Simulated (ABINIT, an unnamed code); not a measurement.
# CsLiMoO4 (F-43m): one GW calculation in two programs, part 3 of 3

Aim: repeat a many-body step on CsLiMoO4 (F-43m) in a second program.

ABINIT 10.8.3 and the unnamed code; LDA and many-body steps on it, plane waves. Known limits of the many-body steps: not at the basis limit; no spin-orbit coupling; coarse k mesh.

So far. Step 6 (ABINIT, norm-conserving, contour deformation): Against G0W0 in ABINIT (2×2×2 mesh, 122 bands, screening to 114.3 eV, Godby-Needs plasmon pole), the gap moves by +0.018 eV. Step 7 (unnamed code, norm-conserving, Godby-Needs plasmon pole): Against G0W0 in ABINIT (2×2×2 mesh, 122 bands, screening to 114.3 eV, Godby-Needs plasmon pole), the gap moves by +0.163 eV.

**8. The unnamed code, PAW, contour deformation**

This step: G0W0 on LDA, plane waves, PAW.

input.yaml

```yaml
crystal:
  lattice:
    - [0.0, 4.19603097, 4.19603097]
    - [4.19603097, 0.0, 4.19603097]
    - [4.19603097, 4.19603097, 0.0]
  atoms:
    - { symbol: Cs, position: [0.75, 0.75, 0.75] }
    - { symbol: Li, position: [0.5, 0.5, 0.5] }
    - { symbol: Mo, position: [0.25, 0.25, 0.25] }
    - { symbol: O, position: [0.88636748, 0.37121084, 0.37121084] }
    - { symbol: O, position: [0.37121084, 0.37121084, 0.88636748] }
    - { symbol: O, position: [0.37121084, 0.88636748, 0.37121084] }
    - { symbol: O, position: [0.37121084, 0.37121084, 0.37121084] }
kpoints:
  mp_grid: { grid: [2, 2, 2] }
hamiltonian:
  xc: lda
scf:
  occupations: { method: fixed }
gw:
  n_empty_bands: 97
  ecut_chi: 114.29
  qp_bands: [v2, c2]
  qp_kpoints: [[0.5, 0.0, 0.0], [0.5, 0.5, 0.0], [0.0, 0.0, 0.0]]
  screening: { model: contour_deformation }
```

Launch:

```bash
$ dft run input.yaml --threads 4 --pin off --max-ram 7372MiB --backend cpu --events-out ev --progress --plain --runs-dir out
```

Numbers of over 12 decimals in the logs are rounded to 6 here.

The program printed:

```text
[...]
Crystal: 7 atoms, lattice volume = 147.756 Å³
Basis set: ecut = 420 eV, 2891 PW (Γ)
Bands: 32, of which v1, the nominal top of the filled ones, is band 25 counted from 1 (24 counted from 0)
Symmetry: 24 space group operations
[...]
k-points: 3 of 8
[...]
SCF iter   1: F=—  HF=-12775.378698 eV  |F-HF|=—  |Δ(HF+E_count)|=         —  Δρ=1.23e-2  dr2=2.11e-1  ethr=1.77e-3  ⟨swp⟩=4.3  Hψ=367  notcnv=0  defer=14
[...]
SCF iter   7: F=-12775.327697 eV  HF=-12775.327697 eV  |F-HF|=2.09e-8  |Δ(HF+E_count)|=   5.78e-7  Δρ=2.08e-6  dr2=6.55e-9  ethr=2.00e-10  ⟨swp⟩=9.0  Hψ=308  notcnv=0
SCF 1 converged in 7 iterations: F = -12775.327697 eV  dr2 = 6.55e-9
[...]
NSCF: frozen V_eff on 3 k-points
G₀W₀ screening: q 1/3
[... further progress lines ...]
[...]
SCF converged after 7 iterations
Free energy (F): -12775.327697 eV
[...]
Internal energy: -12775.327697 eV  (E = F + TS)
E sigma→0 (E₀):  -12775.327697 eV
Fermi energy:    1.707156 eV
[...]
--- Band table (eV) ---
  k-point 0: bands = [... 21 lower, 0.4221, 1.7017, 1.7017, 1.7017, 6.1747, 6.3429, 6.3429, 8.4545, ... 3 higher]
  k-point 1: bands = [... 21 lower, 0.8667, 1.2218, 1.2218, 1.7072, 6.5248, 6.5248, 7.4513, 8.1822, ... 3 higher]
  k-point 2: bands = [... 21 lower, 1.1973, 1.2110, 1.3480, 1.3480, 6.1433, 6.7817, 7.6572, 8.1330, ... 3 higher]
--- G₀W₀: contour deformation, 5 samples at zero and on the imaginary axis and 0 off it, 8 q-points, 97 empty bands' worth ---
[...]
`?` marks the rows in doubt; gw_qp.tsv's column doubts and the gw_qp event give each row's grounds
[...]
0    24      1.7017   -25.2818     4.4818   -20.2881  0.7477     1.1862     1.1899  root
     0    25      1.7017   -25.2818     4.4818   -20.2881  0.7477     1.1862     1.1899  root
     0    26      6.1747    -3.6484    -2.9374    -7.7653  0.8645     7.3664     7.3542  root
     0    27      6.3429   -15.6596    -3.3109   -21.6811  0.7892     9.1530     9.0536  root
     1    24      1.2218   -24.4791     4.4935   -19.3913  0.7471     0.6219     0.6274  root
     1    25      1.7072   -25.3015     4.4849   -20.3054  0.7477     1.1922     1.1959  root
     1    26      6.5248   -16.2143    -3.2589   -22.2133  0.7842     9.3706     9.2648  root ?
     1    27      6.5248   -16.2143    -3.2589   -22.2133  0.7842     9.3706     9.2648  root ?
     2    24      1.3480   -24.8009     4.4749   -19.7610  0.7481     0.7782     0.7830  root
     2    25      1.3480   -24.8009     4.4749   -19.7610  0.7481     0.7782     0.7830  root
     2    26      6.1433   -14.4092    -3.2715   -20.2595  0.7983     8.8053     8.7221  root
     2    27      6.7817   -16.7363    -3.3589   -22.8955  0.7784     9.7032     9.5821  root ?
```

The job ended after 4.9 s (4 threads of Arm Neoverse V1, shared host; peak memory 0.47 GiB; 15 s of CPU time).

Numbers from this step:

```yaml
g0w0_gap_on_the_points_computed: 6.158 eV
starting_gap_on_the_mesh: 4.436 eV
z_at_the_valence_top: 0.7477
z_at_the_conduction_bottom: 0.8645
k_of_the_valence_top: 0, 0, -0.5
k_of_the_conduction_bottom: 0, 0, 0
gap_by_the_linearised_equation: 6.174 eV
```

Against G0W0 in ABINIT (2×2×2 mesh, 122 bands, screening to 114.3 eV, contour deformation), the gap moves by −0.017 eV.

**9. The unnamed code, norm-conserving, contour deformation**

This step: G0W0 on LDA, plane waves, norm-conserving pseudopotentials.

Edit input.yaml of step 8 so:

```diff
@@ -17,2 +17,3 @@
   xc: lda
+  pseudopotentials: { kind: nc, accuracy: standard }
 scf:
@@ -25 +26,4 @@
   screening: { model: contour_deformation }
+  pair_densities: pseudo
+basis:
+  ecutwfc: 979.61
```

The program printed:

```text
[...]
Crystal: 7 atoms, lattice volume = 147.756 Å³
Basis set: ecut = 979.61 eV, 10177 PW (Γ)
Bands: 32, of which v1, the nominal top of the filled ones, is band 25 counted from 1 (24 counted from 0)
Symmetry: 24 space group operations
[...]
k-points: 3 of 8
[...]
1    26      6.5439   -13.7021    -3.0634   -19.2327  0.7850     9.0921     9.0110  root
     1    27      6.5439   -13.7021    -3.0634   -19.2327  0.7850     9.0921     9.0110  root
     2    24      1.3749   -23.9546     4.5523   -18.6090  0.7487     0.5718     0.5816  root
     2    25      1.3749   -23.9546     4.5523   -18.6090  0.7487     0.5718     0.5816  root
     2    26      6.1661   -12.0732    -3.1030   -17.5083  0.7988     8.5633     8.4981  root
     2    27      6.7997   -14.1414    -3.1484   -19.8091  0.7794     9.4111     9.3191  root
[key lines of the parts left out:]
SCF converged after 10 iterations
Free energy (F): -4549.328104 eV
Fermi energy:    1.732782 eV
```

Run time: 7.2 s. Hardware: 4 threads; peak memory 0.75 GiB; 26 s of CPU time.

Numbers from this step:

```
G0W0 gap on the points computed : 6.319 eV
starting gap on the mesh        : 4.433 eV
k of the valence top            : 0, 0, -0.5
k of the conduction bottom      : 0, 0, 0
gap by the linearised equation  : 6.338 eV
```

Against G0W0 in ABINIT (2×2×2 mesh, 122 bands, screening to 114.3 eV, contour deformation), the gap moves by +0.144 eV.

**10. Side by side**

Times are wall times on the hardware named with each run, good to a factor of about two. A run's time includes the screening step that it read.

```csv
run,mesh,bands,screening cutoff (eV),DFT gap (eV),gap on the mesh (eV),direct (eV),ε∞ used,time
"ABINIT, norm-conserving, Godby-Needs plasmon pole",2×2×2,122,114.3,4.433,6.157,6.162,2.48,-
"ABINIT, norm-conserving, contour deformation",2×2×2,122,114.3,4.433,6.175,6.180,2.49,-
"unnamed code, norm-conserving, Godby-Needs plasmon pole",2×2×2,122,114.29,4.433,6.320,-,2.48,11 s
"unnamed code, PAW, contour deformation",2×2×2,122,114.29,4.436,6.158,-,2.49,4.9 s
"unnamed code, norm-conserving, contour deformation",2×2×2,122,114.29,4.433,6.319,-,2.48,7.2 s
```

**11. Outcome**

| Item | Value |
| --- | --- |
| ABINIT, norm-conserving, Godby-Needs plasmon pole | 6.157 eV |
| ABINIT, norm-conserving, contour deformation | 6.175 eV |
| unnamed code, norm-conserving, Godby-Needs plasmon pole | 6.320 eV |
| unnamed code, PAW, contour deformation | 6.158 eV |
| unnamed code, norm-conserving, contour deformation | 6.319 eV |
| known limits | not at the basis limit; no spin-orbit coupling; coarse k mesh |

unnamed code, norm-conserving, Godby-Needs plasmon pole lies +0.163 eV from ABINIT, norm-conserving, Godby-Needs plasmon pole; the starts differ by +0.0003 eV and the shifts by +0.162 eV. The unnamed code solves the quasiparticle equation for its root while ABINIT linearises it; linearised, the unnamed code gives 6.330 eV, +0.173 eV from ABINIT. The unnamed code, PAW, contour deformation lies −0.017 eV from ABINIT, norm-conserving, contour deformation; the starts differ by +0.003 eV and the shifts by −0.020 eV. The unnamed code solves the quasiparticle equation for its root while ABINIT linearises it; linearised, the unnamed code gives 6.174 eV, −0.001 eV from ABINIT. The unnamed code, norm-conserving, contour deformation lies +0.144 eV from ABINIT, norm-conserving, contour deformation; the starts differ by +0.0003 eV and the shifts by +0.144 eV. The unnamed code solves the quasiparticle equation for its root while ABINIT linearises it; linearised, the unnamed code gives 6.338 eV, +0.163 eV from ABINIT. Rows with PAW differ in potentials and in the treatment of core-valence exchange; only pairs with norm-conserving files and the same frequency model test the programs themselves. The unnamed code builds its density on the GW mesh itself and its time holds the whole chain; ABINIT read a density from a denser mesh. Bands and cutoff are finite, so the gap is not at the basis limit. The miss can reach some tenths of an eV and take either sign; the mesh is an error of its own. The 2×2×2 mesh is coarse for this cell (its supercell is 12 Å along the shortest edge). The RPA ε∞ on it, from the LDA start, is 2.48; such meshes misread the long-range screening, most where the gap is narrow. The many-body steps are scalar-relativistic: spin-orbit coupling is not in them.

[Paths, hosts, dates, memory and timing lines, banners, echoed tables and standing remarks are left out of the program output.]

[Logs are printed without paths, hosts, clocks, repeated set-up lines and the standing remarks that a program may print on its own settings, such as how far it seeks lower states.]

[Runs of the session that timed out or met a known fault of the program may be left out.]

[Hosts, paths, dates, database ids (printed as entryN), source tags and the programs' standing remarks are cut or masked in the printed files.]

[G0W0 gaps are taken among the corrected bands and points alone; a level outside them can change the order at an edge.]

[Where the unnamed code stands beside ABINIT at settings called matched, ABINIT's density can come from a denser mesh and the files from another edition; pairs whose starting gaps differed by over 0.03 eV were left out, so agreement reads better than it is.]
